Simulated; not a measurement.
## The substitutional impurity P_Ga in GaN (F-43m) at charge −1

How does the lattice of GaN (F-43m) respond to P_Ga at charge −1, and which states lie at the filling edge? The model is a cell of 54 host atoms with 1 Ga taken out and 1 P put in.

Program: an electronic-structure code. Level of theory: plane-wave PAW DFT, r2SCAN; relaxation and single points of a defect supercell at fixed charge in a uniform background. Results are calculated unless marked as measured.

## 1. Set-up

The cell holds 54 atoms: 26 Ga, 27 N and 1 P. Its edges and angles: a = 9.542 Å, b = 9.542 Å, c = 9.542 Å, α = 60.0°, β = 60.0°, γ = 60.0°. It derives from GaN (space group F-43m). Nearest the centre at fractional (0.333, 0.667, 0.667): P35 at 0.00 Å, N30 at 1.95 Å, N18 at 1.95 Å, N34 at 1.95 Å, N36 at 1.95 Å, Ga33 at 3.18 Å, Ga51 at 3.18 Å, Ga29 at 3.18 Å. The cell carries charge −1.

As a file:

```xyz
54
Lattice="0.0000 6.7473 6.7473 6.7473 0.0000 6.7473 6.7473 6.7473 0.0000" Properties=species:S:1:pos:R:3 pbc="T T T"
Ga    0.0000    0.0000    0.0000
N     1.1245    1.1245    1.1245
Ga    2.2491    2.2491    0.0000
N     3.3736    3.3736    1.1245
Ga    4.4982    4.4982    0.0000
N     5.6227    5.6227    1.1245
Ga    2.2491    0.0000    2.2491
N     3.3736    1.1245    3.3736
Ga    4.4982    2.2491    2.2491
N     5.6227    3.3736    3.3736
Ga    6.7473    4.4982    2.2491
N     7.8718    5.6227    3.3736
Ga    4.4982    0.0000    4.4982
N     5.6227    1.1245    5.6227
Ga    6.7473    2.2491    4.4982
N     7.8718    3.3736    5.6227
Ga    8.9964    4.4982    4.4982
N    10.1209    5.6227    5.6227
Ga    0.0000    2.2491    2.2491
N     1.1245    3.3736    3.3736
Ga    2.2491    4.4982    2.2491
N     3.3736    5.6227    3.3736
Ga    4.4982    6.7473    2.2491
N     5.6227    7.8718    3.3736
Ga    2.2491    2.2491    4.4982
N     3.3736    3.3736    5.6227
Ga    4.4982    4.4982    4.4982
N     5.6227    5.6227    5.6227
Ga    6.7473    6.7473    4.4982
N     7.8718    7.8718    5.6227
Ga    4.4982    2.2491    6.7473
N     5.6227    3.3736    7.8718
Ga    6.7473    4.4982    6.7473
N     7.8718    5.6227    7.8718
P     8.9964    6.7473    6.7473
N    10.1209    7.8718    7.8718
Ga    0.0000    4.4982    4.4982
N     1.1245    5.6227    5.6227
Ga    2.2491    6.7473    4.4982
N     3.3736    7.8718    5.6227
Ga    4.4982    8.9964    4.4982
N     5.6227   10.1209    5.6227
Ga    2.2491    4.4982    6.7473
N     3.3736    5.6227    7.8718
Ga    4.4982    6.7473    6.7473
N     5.6227    7.8718    7.8718
Ga    6.7473    8.9964    6.7473
N     7.8718   10.1209    7.8718
Ga    4.4982    4.4982    8.9964
N     5.6227    5.6227   10.1209
Ga    6.7473    6.7473    8.9964
N     7.8718    7.8718   10.1209
Ga    8.9964    8.9964    8.9964
N    10.1209   10.1209   10.1209
```

The host's dielectric constants go in as inputs: 6.00 for the electrons alone, 10.56 with the ions, computed on the host (DFPT, PBEsol, on the r2SCAN cell), and a cell off the functional's own equilibrium shifts the ionic part.

The cell's shortest repeat is 9.5 Å.

The total moment is held at 1 μB.

## 2. Relaxing the atoms, r2SCAN

Random displacements of about 0.05 Å break the site symmetry at the start, so that the relaxation can reach a distorted minimum if there is one. Forces are taken on a 2×2×2 shifted mesh. The cell holds 1 electron more than the neutral one, with a uniform background that keeps it neutral on the whole. The electron count is odd, so at least one spin is unpaired; this run locks the moment at 1 μB.

qm1_M1.relax/input.yaml

```yaml
crystal:
  lattice:
    - [0.0, 2.24909694, 2.24909694]
    - [2.24909694, 0.0, 2.24909694]
    - [2.24909694, 2.24909694, 0.0]
  atoms:
    - { symbol: Ga, position: [0.0, 0.0, 0.0] }
    - { symbol: "N", position: [0.25, 0.25, 0.25] }
  supercell: [3, 3, 3]
  defects: [{ substitution: { at: 34, symbol: P } }]
total_charge: -1
basis:
  ecutwfc: 500
  xc_grid: 2
hamiltonian:
  xc: r2scan
  pseudopotentials: { kind: paw, paw: { folder: soft_1 } }
kpoints:
  mp_grid: { grid: [2, 2, 2], shift: [0.5, 0.5, 0.5] }
magnetization:
  spin_polarized: true
  initial_magnetization: 1
  spin_locking: { lock_magnetization: hard }
scf:
  occupations: { method: fixed }
  max_iter: 100
output:
  forces: true
  charged_corrections: { epsilon: 6.0, static_epsilon: 10.56 }
relax:
  f_tol: 0.02
  max_steps: 80
  random_displacement: { amplitude: 0.05, seed: 6651 }
checkpoint:
  write: "../qm1_M1.relax.run"
  compress: false
  write_wavefunctions: true
  write_every: 100000
```

Started as:

```sh
$ dft run input.yaml --threads 4 --pin off --max-ram 15073MiB --backend cpu --events-out ev --progress --plain --runs-dir out
```

Numbers of over 12 decimals in the logs are rounded to 6 here.

Output:

```text
[... repeated set-up lines and file paths are left out, and long positions are rounded to six places ...]
Warning: This run holds its total moment fixed (magnetization.spin_locking.lock_magnetization: hard) and mixes its density by anderson or broyden (scf.mixing.algorithm, typed or taken by auto). [...]
Engine: dft, aarch64-unknown-linux-gnu
Pseudopotentials: kind: paw
Pseudopotential: Ga, paw, valence charge 13, recommended cutoff 500 eV (meta_gga), soft_1/Ga.paw
Pseudopotential: N, paw, valence charge 5, recommended cutoff 500 eV (meta_gga), soft_1/N.paw
Pseudopotential: P, paw, valence charge 5, recommended cutoff 500 eV (meta_gga), soft_1/P.paw
Functional definition: r2SCAN
  parameter k0 = 0.174
  parameter k1 = 0.065
  parameter a1 = 4.9479
  exchange = r2scan_x(k0 = k0, k1 = k1, a1 = a1)
  correlation = r2scan_c
Crystal: 54 atoms, lattice volume = 614.353 Å³
Basis set: ecut = 500 eV, 15593 PW (Γ), exchange–correlation on 144×144×144 points (8 copies of the dense FFT grid, shifted against one another)
Bands: 294, of which v1, the nominal top of the filled ones, is band 240 counted from 1 (239 counted from 0)
Symmetry: 1 space group operations
k-points: 4 of 8 (time reversal used)
Non-local potential: Ga, projectors of the file, l = 0: 2, l = 1: 2, l = 2: 3, l = 3: 1
Non-local potential: N, projectors of the file, l = 0: 2, l = 1: 2, l = 2: 1
Non-local potential: P, projectors of the file, l = 0: 2, l = 1: 2, l = 2: 1
PAW form: soft (Blöchl's): semilocal exchange-correlation on the pseudo side does not see the compensation charge
PAW frozen core: Ga, regenerated for the run's functional (the file was generated under x = pbe(κ = 0.804, μ = 0.219515), c = pbe(β = 0.066725))
PAW frozen core: N, regenerated for the run's functional (the file was generated under x = pbe(κ = 0.804, μ = 0.219515), c = pbe(β = 0.066725))
PAW frozen core: P, regenerated for the run's functional (the file was generated under x = pbe(κ = 0.804, μ = 0.219515), c = pbe(β = 0.066725))
PAW one-centre angular grid: Ga, 590 points (default); XC on 160 Gauss nodes
PAW one-centre angular grid: N, 302 points (default); XC on 160 Gauss nodes
PAW one-centre angular grid: P, 302 points (default); XC on 160 Gauss nodes
Initial density: superposition of atomic densities (chi_scale 0.1, normalization cell, long waves kept (reshape's long-wave potential 0.24 eV rms))
Starting moments: Σ|m| = 1 μB on 54 of 54 sites
Initial wavefunctions: pseudopotential atomic-orbital guess
Functional: x = r2scan, c = r2scan; τ floored in thin density (d = 2e-4 eV/Å³)
SCF iter   1: F=—  HF=-109726.187709 eV  |F-HF|=—  |Δ(HF+E_count)|=         —  Δρ=5.71e-2 (↑5.48e-2 ↓5.71e-2)  dr2=8.06e1  dr2_τ=2.00e0  dr2_m=2.77e-2  M=1.000 μB ∫|m|=1.024 μB  β_m=1.20  ethr=3.10e-3  ⟨swp⟩=4.2  Hψ=6272  notcnv=0  defer=404
preconditioner: auto → Resta (q_TF=auto, 2.617 Å⁻¹)  ε∞=4.4  [insulator: Δε(μ)=0.317 eV  Ē_g=17.665 eV  n_scr=168 (ndim 8)  ℏωp=32.8 eV  f_vac=0.000  ε∞_Penn≈4.4]
spin=Collinear: Resta preconditioning applied to the charge; magnetization (m = ρ↑ − ρ↓) channel mixes plain (no charge-response kernel on spin).
SCF iter   2: F=—  HF=-109713.733738 eV  |F-HF|=—  |Δ(HF+E_count)|=    1.25e1  Δρ=3.51e-2 (↑3.51e-2 ↓3.46e-2)  dr2=2.50e1  dr2_τ=1.14e-1  dr2_m=5.49e-3  M=1.000 μB ∫|m|=1.051 μB  β_m=1.20  ethr=3.10e-3  ⟨swp⟩=2.8  Hψ=4492  notcnv=0  defer=417  κ⁻¹=1.0e0(r=1)
SCF iter   3: F=—  HF=-109711.647892 eV  |F-HF|=—  |Δ(HF+E_count)|=    2.09e0  Δρ=1.77e-2 (↑1.74e-2 ↓1.77e-2)  dr2=4.04e0  dr2_τ=2.63e-2  dr2_m=5.91e-3  M=1.000 μB ∫|m|=1.045 μB  β_m=1.20  ethr=3.10e-3  ⟨swp⟩=3.0  Hψ=4458  notcnv=0  defer=414  κ⁻¹=6.2e-2(r=2)
SCF iter   4: F=—  HF=-109711.762133 eV  |F-HF|=—  |Δ(HF+E_count)|=   1.14e-1  Δρ=1.02e-2 (↑1.02e-2 ↓1.01e-2)  dr2=1.38e0  dr2_τ=1.11e-2  dr2_m=5.78e-4  M=1.000 μB ∫|m|=1.034 μB  β_m=1.20  ethr=8.43e-4  ⟨swp⟩=2.5  Hψ=2527  notcnv=0  defer=419  κ⁻¹=1.1e-2(r=3)
SCF iter   5: F=—  HF=-109711.723333 eV  |F-HF|=—  |Δ(HF+E_count)|=   3.88e-2  Δρ=2.35e-3 (↑2.19e-3 ↓2.35e-3)  dr2=1.01e-1  dr2_τ=1.25e-3  dr2_m=1.02e-3  M=1.000 μB ∫|m|=1.038 μB  β_m=1.20  ethr=2.88e-4  ⟨swp⟩=2.6  Hψ=2457  notcnv=0  defer=420  κ⁻¹=1.0e-3(r=4)
SCF iter   6: F=—  HF=-109711.746796 eV  |F-HF|=—  |Δ(HF+E_count)|=   2.35e-2  Δρ=1.60e-3 (↑1.41e-3 ↓1.60e-3)  dr2=2.41e-2  dr2_τ=1.85e-4  dr2_m=2.84e-4  M=1.000 μB ∫|m|=1.036 μB  β_m=1.20  ethr=2.10e-5  ⟨swp⟩=3.2  Hψ=3916  notcnv=0  defer=420  κ⁻¹=2.1e-4(r=5)
SCF iter   7: F=—  HF=-109711.761346 eV  |F-HF|=—  |Δ(HF+E_count)|=   1.46e-2  Δρ=1.08e-3 (↑1.08e-3 ↓9.77e-4)  dr2=1.10e-2  dr2_τ=7.84e-5  dr2_m=6.16e-5  M=1.000 μB ∫|m|=1.036 μB  β_m=1.20  ethr=5.03e-6  ⟨swp⟩=2.5  Hψ=3263  notcnv=0  defer=420  κ⁻¹=7.3e-5(r=6)
SCF iter   8: F=—  HF=-109711.769137 eV  |F-HF|=—  |Δ(HF+E_count)|=   7.79e-3  Δρ=2.46e-4 (↑1.97e-4 ↓2.46e-4)  dr2=6.88e-4  dr2_τ=5.96e-6  dr2_m=3.46e-5  M=1.000 μB ∫|m|=1.034 μB  β_m=1.20  ethr=2.29e-6  ⟨swp⟩=2.0  Hψ=3889  notcnv=0  defer=420  κ⁻¹=1.6e-5(r=7)
SCF iter   9: F=—  HF=-109711.769060 eV  |F-HF|=—  |Δ(HF+E_count)|=   7.67e-5  Δρ=1.08e-4 (↑1.08e-4 ↓1.08e-4)  dr2=1.23e-4  dr2_τ=1.45e-6  dr2_m=1.58e-6  M=1.000 μB ∫|m|=1.034 μB  β_m=1.20  ethr=1.44e-7  ⟨swp⟩=2.2  Hψ=4304  notcnv=0  defer=420  κ⁻¹=3.1e-6(r=8)
SCF iter  10: F=—  HF=-109711.769240 eV  |F-HF|=—  |Δ(HF+E_count)|=   1.80e-4  Δρ=6.09e-5 (↑6.09e-5 ↓5.92e-5)  dr2=2.87e-5  dr2_τ=4.35e-7  dr2_m=4.30e-7  M=1.000 μB ∫|m|=1.034 μB  β_m=1.20  ethr=2.57e-8  ⟨swp⟩=3.0  Hψ=3883  notcnv=0  defer=420  κ⁻¹=1.2e-6(r=8)
SCF iter  11: F=—  HF=-109711.769358 eV  |F-HF|=—  |Δ(HF+E_count)|=   1.18e-4  Δρ=2.75e-5 (↑2.64e-5 ↓2.75e-5)  dr2=5.75e-6  dr2_τ=7.66e-8  dr2_m=7.89e-8  M=1.000 μB ∫|m|=1.034 μB  β_m=1.20  ethr=2.09e-9  ⟨swp⟩=4.0  Hψ=7874  notcnv=0  κ⁻¹=1.8e-6(r=8)
SCF iter  12: F=-109711.769385 eV  HF=-109711.769379 eV  |F-HF|=6.47e-6  |Δ(HF+E_count)|=   2.05e-5  Δρ=1.70e-5 (↑1.70e-5 ↓1.66e-5)  dr2=2.71e-6  dr2_τ=2.46e-8  dr2_m=1.16e-8  M=1.000 μB ∫|m|=1.034 μB  ethr=1.20e-9  ⟨swp⟩=3.6  Hψ=6222  notcnv=0
SCF 1 converged in 12 iterations: F = -109711.769385 eV  dr2 = 2.71e-6
  greatest PAW one-centre occupation: 0.994 electrons in one spin orbital (limit 2), on the Ga atom at site 2 (counted from 0), in its partial waves of l = 2
relax step   1: F+E_penalty+E_count = -109711.76938519 eV  Δ(F+E_penalty+E_count) = +0.000e0 eV  max|allowed force component| = 1.638e0 eV/Å  Δτ_max = 0.0000 Å  (12 SCF iters, dr2 threshold 1.00e-5 eV, accepted)
[... the SCF cycles and remarks between the steps are left out from here to the last step ...]
[...]
relax step   6: F+E_penalty+E_count = -109714.06844973 eV  Δ(F+E_penalty+E_count) = -1.815e-1 eV  max|allowed force component| = 8.409e-1 eV/Å  Δτ_max = 0.1936 Å  (8 SCF iters, dr2 threshold 1.00e-4 eV, accepted)
relax step   7: F+E_penalty+E_count = -109714.19337272 eV  Δ(F+E_penalty+E_count) = -1.249e-1 eV  max|allowed force component| = 3.138e-1 eV/Å  Δτ_max = 0.0635 Å  (7 SCF iters, dr2 threshold 1.00e-4 eV, accepted)
relax step   8: F+E_penalty+E_count = -109714.18957788 eV  Δ(F+E_penalty+E_count) = +3.795e-3 eV  max|allowed force component| = 3.095e-1 eV/Å  Δτ_max = 0.1643 Å  (9 SCF iters, dr2 threshold 1.37e-5 eV, rejected (line search))
relax step   9: F+E_penalty+E_count = -109714.23394766 eV  Δ(F+E_penalty+E_count) = -4.057e-2 eV  max|allowed force component| = 8.209e-2 eV/Å  Δτ_max = 0.0822 Å  (11 SCF iters, accepted)
relax step  10: F+E_penalty+E_count = -109714.23808947 eV  Δ(F+E_penalty+E_count) = -4.142e-3 eV  max|allowed force component| = 8.309e-3 eV/Å  Δτ_max = 0.0323 Å  (9 SCF iters, dr2 threshold 4.61e-7 eV, accepted)
iter 1 solved again at ethr=3.04e-11 eV; its pass at ethr=3.10e-3 eV (dr2=1.45e-7 eV) is discarded
SCF iter   1: F=—  HF=-109714.238089 eV  |F-HF|=—  |Δ(HF+E_count)|=         —  Δρ=3.31e-6 (↑3.14e-6 ↓3.31e-6)  dr2=1.45e-7  dr2_τ=1.19e-9  dr2_m=9.74e-10  M=1.000 μB ∫|m|=1.128 μB  β_m=1.20  ethr=3.04e-11  ⟨swp⟩=1.0  Hψ=5920  notcnv=0  defer=404
SCF iter   2: F=-109714.238089 eV  HF=-109714.238089 eV  |F-HF|=1.11e-7  |Δ(HF+E_count)|=   1.08e-7  Δρ=2.52e-6 (↑2.52e-6 ↓2.52e-6)  dr2=9.38e-8  dr2_τ=6.52e-10  dr2_m=9.09e-11  M=1.000 μB ∫|m|=1.128 μB  ethr=2.09e-11  ⟨swp⟩=2.0  Hψ=6869  notcnv=0
SCF 11 converged in 2 iterations: F = -109714.238089 eV  dr2 = 9.38e-8
relax step  11: F+E_penalty+E_count = -109714.23808948 eV  Δ(F+E_penalty+E_count) = -1.500e-8 eV  max|allowed force component| = 8.318e-3 eV/Å  Δτ_max = 0.0000 Å  (2 SCF iters, accepted)
NSCF: frozen V_eff on 4 k-points
the band table was solved once a step of the walk had ended and its energy, with any forces and stress, was formed, with the checks that follow a solve (9303 applications of the Hamiltonian). They found nothing against the state; [...]
iter 1 solved again at ethr=1.96e-11 eV; its pass at ethr=3.10e-3 eV (dr2=9.38e-8 eV) is discarded
SCF iter   1: F=—  HF=-109714.238089 eV  |F-HF|=—  |Δ(HF+E_count)|=         —  Δρ=2.52e-6 (↑2.52e-6 ↓2.52e-6)  dr2=9.38e-8  dr2_τ=6.52e-10  dr2_m=9.25e-11  M=1.000 μB ∫|m|=1.128 μB  β_m=1.20  ethr=1.96e-11  ⟨swp⟩=1.0  Hψ=6552  notcnv=0
SCF iter   2: F=-109714.238089 eV  HF=-109714.238089 eV  |F-HF|=6.26e-8  |Δ(HF+E_count)|=   5.66e-8  Δρ=1.99e-6 (↑1.98e-6 ↓1.99e-6)  dr2=6.04e-8  dr2_τ=3.88e-10  dr2_m=8.96e-12  M=1.000 μB ∫|m|=1.128 μB  ethr=1.96e-11  ⟨swp⟩=3.0  Hψ=4765  notcnv=0
SCF 12 converged in 2 iterations: F = -109714.238089 eV  dr2 = 6.04e-8
NSCF: frozen V_eff on 4 k-points
the band table was solved once a step of the walk had ended and its energy, with any forces and stress, was formed, with the checks that follow a solve (7155 applications of the Hamiltonian). They found nothing against the state; [...]
SCF converged after 2 iterations
Stability not checked: this state was not tested for a lower state beside it, because the mixer in use, unlike msr1, does not test its closes by its own steps (another_mixer; see scf.mixing.algorithm and scf.lower_state_search)
Magnetization: 1.0000 μB (240.0000 up, 239.0000 down)
Absolute magnetization: 1.1341 μB (∫|ρ↑−ρ↓|, with the PAW one-centre terms)
Spin contamination: 0.0059 ħ² per cell (⟨S²⟩ above its minimum at these occupations)
Per-site moments (μB) at R_I (Å): [(7.72308811644338e-5, 0.795609), (0.000406817, 0.801788), (7.972682638659894e-5, 0.795820), [... 51 left out ...]
Free energy (F): -109714.238089 eV
Harris-Foulkes:  -109714.238089 eV  (|F-HF|=6.26e-8)
Internal energy: -109714.238089 eV  (E = F + TS)
E sigma→0 (E₀):  -109714.238089 eV
Fermi energy:    12.173793 (↑ 12.173793, ↓ 11.182017) eV
--- Per-component energies (eV) ---
  E_band       = -392.807964
  E_kinetic    = 6472.084544
  E_local      = -37723.331211  (includes V_loc(G=0)·N_el)
  E_nonlocal   = -1309.079828
  E_hartree    = 23776.674669
  E_xc         = -3151.430447
  E_vxc        = -3807.716819  (∫ρ·V_xc dr)
  E_paw        = -56374.336694  (= ΣΔE_a)
  E_vpaw       = -11785.938330  (= ΣTr[D̂ρ^β])
  E_aug_tail   = 0.000497  (compensation charges beyond the density's cutoff)
  E_vtau       = 207.824537  (kinetic-family band-sum trace: ∫τ·v_τ [+ j·A + Jᵃ·Aᵃ] dr)
  E_ewald      = -41386.950828
  E_core_change = -17.868791  (= ΣΔE_core)
  E_smearing   = -0.000000  (= −TS)
  E_closure    = 0.000000  (closes the sum)
  E_deformation_potential = -17.991449  (in the stress; not in F)
  Σ components = -109714.238089   (vs F -109714.238089, Δ=0.00e0)
--- Forces (eV/Å), atoms counted from 1 ---
  atom   1  Ga    -0.00376933     0.00194382    -0.00343313
  atom   2  N     -0.00067969    -0.00220163     0.00115835
  [... 14 atoms left out ...]
  atom  17  Ga    -0.00309579    -0.00366069    -0.00112272
  atom  18  N      0.00048188    -0.00724088    -0.00060204
  [... 6 atoms left out ...]
  atom  25  Ga    -0.00027131     0.00209148     0.00212305
  [... 3 atoms left out ...]
  atom  29  Ga    -0.00015745    -0.00256677     0.00503837
  atom  30  N     -0.00725752     0.00620278    -0.00800810
  [... 2 atoms left out ...]
  atom  33  Ga    -0.00040860    -0.00061652     0.00581544
  atom  34  N     -0.00465402    -0.00482012    -0.00479046
  atom  35  P      0.00034464    -0.00669836     0.00280712
  atom  36  N     -0.00137278    -0.00229026    -0.00045735
  [... 10 atoms left out ...]
  atom  47  Ga    -0.00152494    -0.00188184     0.00474103
  [... 7 atoms left out ...]
  max |Σ_I F_I| component: 8.38e-3 eV/Å
--- Charged-cell corrections in eV (Makov–Payne, q = -1.000 e, ε = 10.560) ---
  F (periodic)     = -109714.238089  (uncorrected; the corrections below are reported, never added to it)
  E_corr1          = +0.231646  (monopole, q²α_M/2εL)
  F Makov-Payne    = -109714.006444  (F + E_corr1; no measured alignment; for a localised charge, not one spread in a band: unchecked)
  no potential alignment in this run, which stands beside a crystal: run the host's input off dft write-host-input, and read the two finished runs by dft place-levels (neither reads a slab, a wire or a sheet, whose cell leaves a vacuum)
--- Band table (eV; the first three rows and the last of 8) ---
  k-point 0 ↑: bands = ["-7.5440", "-7.0819", "-6.8368", "-6.7358", [... 286 left out ...] "18.8023", "18.8788", "19.0131", "19.4842"]
  k-point 1 ↑: bands = ["-7.4302", "-7.1176", "-6.9555", "-6.8303", [... 286 left out ...] "18.4913", "18.5787", "19.0615", "19.2491"]
  [... further k-points left out ...]
--- Relaxed structure (11 steps of the walk, 10 accepted, 0 SCFs on fresh bases) ---
  F+E_penalty+E_count = -109714.23808948 eV   max|allowed force component| = 8.318e-3 eV/Å
  atoms:
    - { symbol: Ga, position: [-0.001406, -0.000662, 0.001454] }
    - { symbol: N, position: [0.082835, 0.081168, 0.084860] }
    [... 14 atoms left out ...]
    - { symbol: Ga, position: [-0.000559, 0.662351, 0.669106] }
    - { symbol: N, position: [0.073955, 0.748987, 0.755229] }
    [... 6 atoms left out ...]
    - { symbol: Ga, position: [0.335048, 0.331829, -0.003970] }
    [... 3 atoms left out ...]
    - { symbol: Ga, position: [0.335084, 0.331599, 0.670702] }
    - { symbol: N, position: [0.420572, 0.400531, 0.756155] }
    [... 2 atoms left out ...]
    - { symbol: Ga, position: [0.333478, 0.662267, 0.335109] }
    - { symbol: N, position: [0.419502, 0.749057, 0.409651] }
    - { symbol: P, position: [0.304261, 0.749729, 0.639980] }
    - { symbol: N, position: [0.420204, 0.748997, 0.755782] }
    [... 10 atoms left out ...]
    - { symbol: Ga, position: [0.660444, 0.331790, 0.670699] }
    [... 7 atoms left out ...]
```

Run time: 24 min. Hardware: 4 threads of Arm Neoverse V1, shared host; peak memory 6 GiB.

Step by step:

```csv
step,energy less that of the first step (eV),largest force component (eV/Å)
1,0.0000,1.6377
2,-0.8836,0.9530
3,-1.5047,0.9384
4,-1.8070,1.0821
5,-2.1175,0.9100
6,-2.2991,0.8409
7,-2.4240,0.3138
8,-2.4202,0.3095
9,-2.4646,0.0821
10,-2.4687,0.0083
11,-2.4687,0.0083
```

Relaxation step 8 was tried and not accepted.

The atoms that moved most (Å, from the sites as typed, ahead of the random displacement, the mean shift of all atoms taken out):

```csv
atom,dx,dy,dz,length
P35,0.376,-0.374,0.375,0.650
N30,-0.072,0.070,-0.071,0.123
N36,0.028,0.065,0.028,0.076
N18,0.024,-0.026,-0.059,0.069
N34,-0.058,-0.026,0.024,0.068
Ga25,-0.041,-0.013,0.012,0.045
Ga47,0.012,-0.012,-0.041,0.045
Ga29,0.011,0.041,0.011,0.044
```

The largest force component ends at 0.0083 eV/Å, within the tolerance of 0.02 eV/Å. The energy fell by 2.47 eV, counted from the randomly displaced start.

Neighbours of P35 at the end:

```csv
atom,distance (Å)
N34,1.905
N18,1.905
N36,1.911
Ga23,2.653
Ga5,2.657
Ga21,2.658
N30,2.721
N22,3.220
N6,3.221
N4,3.222
Ga51,3.257
Ga13,3.257
Ga31,3.257
Ga53,3.258
Ga17,3.258
Ga33,3.259
```

Among the bonds that opened: N30–P35 1.95 to 2.72 Å.

(Part 1 of 2 ends here.)

[Logs are printed without paths, hosts, clocks, repeated set-up lines and the standing remarks that a program may print on its own settings, such as how far it seeks lower states.]

[Hosts, paths, dates, database ids (printed as entryN), source tags and the programs' standing remarks are cut or masked in the printed files.]

[A defect's name tells the site on which it was built; relaxed atoms can leave that site.]

[For some hosts the program warned that the k-mesh of the response run may be too coarse for force constants and the static dielectric constant; such warnings are not shown here.]
